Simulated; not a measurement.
Computed results, one entry a study.

### Li2O (Fm-3m): relaxing the cell for a phonon run

The structure is cubic, space group Fm-3m (No. 225). The conventional cell has a = 4.626 Å, b = 4.626 Å, c = 4.626 Å, α = 90.00°, β = 90.00°, γ = 90.00°. Nearest to Li lie 4 O at 2.00 Å. O has 8 Li at 2.00 Å nearest. Farther neighbours and most contacts between anions are not listed.

```xyz
3
Lattice="0.0000 2.3130 2.3130 2.3130 0.0000 2.3130 2.3130 2.3130 0.0000" Properties=species:S:1:pos:R:3 pbc="T T T"
Li    1.1565    1.1565    1.1565
Li    3.4695    3.4695    3.4695
O     0.0000    0.0000    0.0000
```

- method: DFT PBE, scalar-relativistic, plane waves, PAW
- program: unnamed code
- settings of one run: cutoff 420 eV, 8×8×8 k-mesh, fixed occupations
- cost: 3 runs, 2.1 s in all on 4 threads of Arm Neoverse V2, shared host (the runs of this entry)
- space group after relaxation (within 0.01 Å): Fm-3m
- lattice constant a: 4.626 Å
- lattice constant b: 4.626 Å
- lattice constant c: 4.626 Å
- volume per atom: 8.25 Å³
- gap on the k-mesh: 4.98 eV

The forces vanish by symmetry and the pressure is 0.004 GPa, within the tolerances set. The cell now holds 8.25 Å³/atom. The relaxation keeps the symmetry of its start, so it says nothing on stability against lower symmetry.

[Logs are printed without paths, hosts, clocks, repeated set-up lines and the standing remarks that a program may print on its own settings, such as how far it seeks lower states.]

[Hosts, paths, dates, database ids (printed as entryN), source tags and the programs' standing remarks are cut or masked in the printed files.]
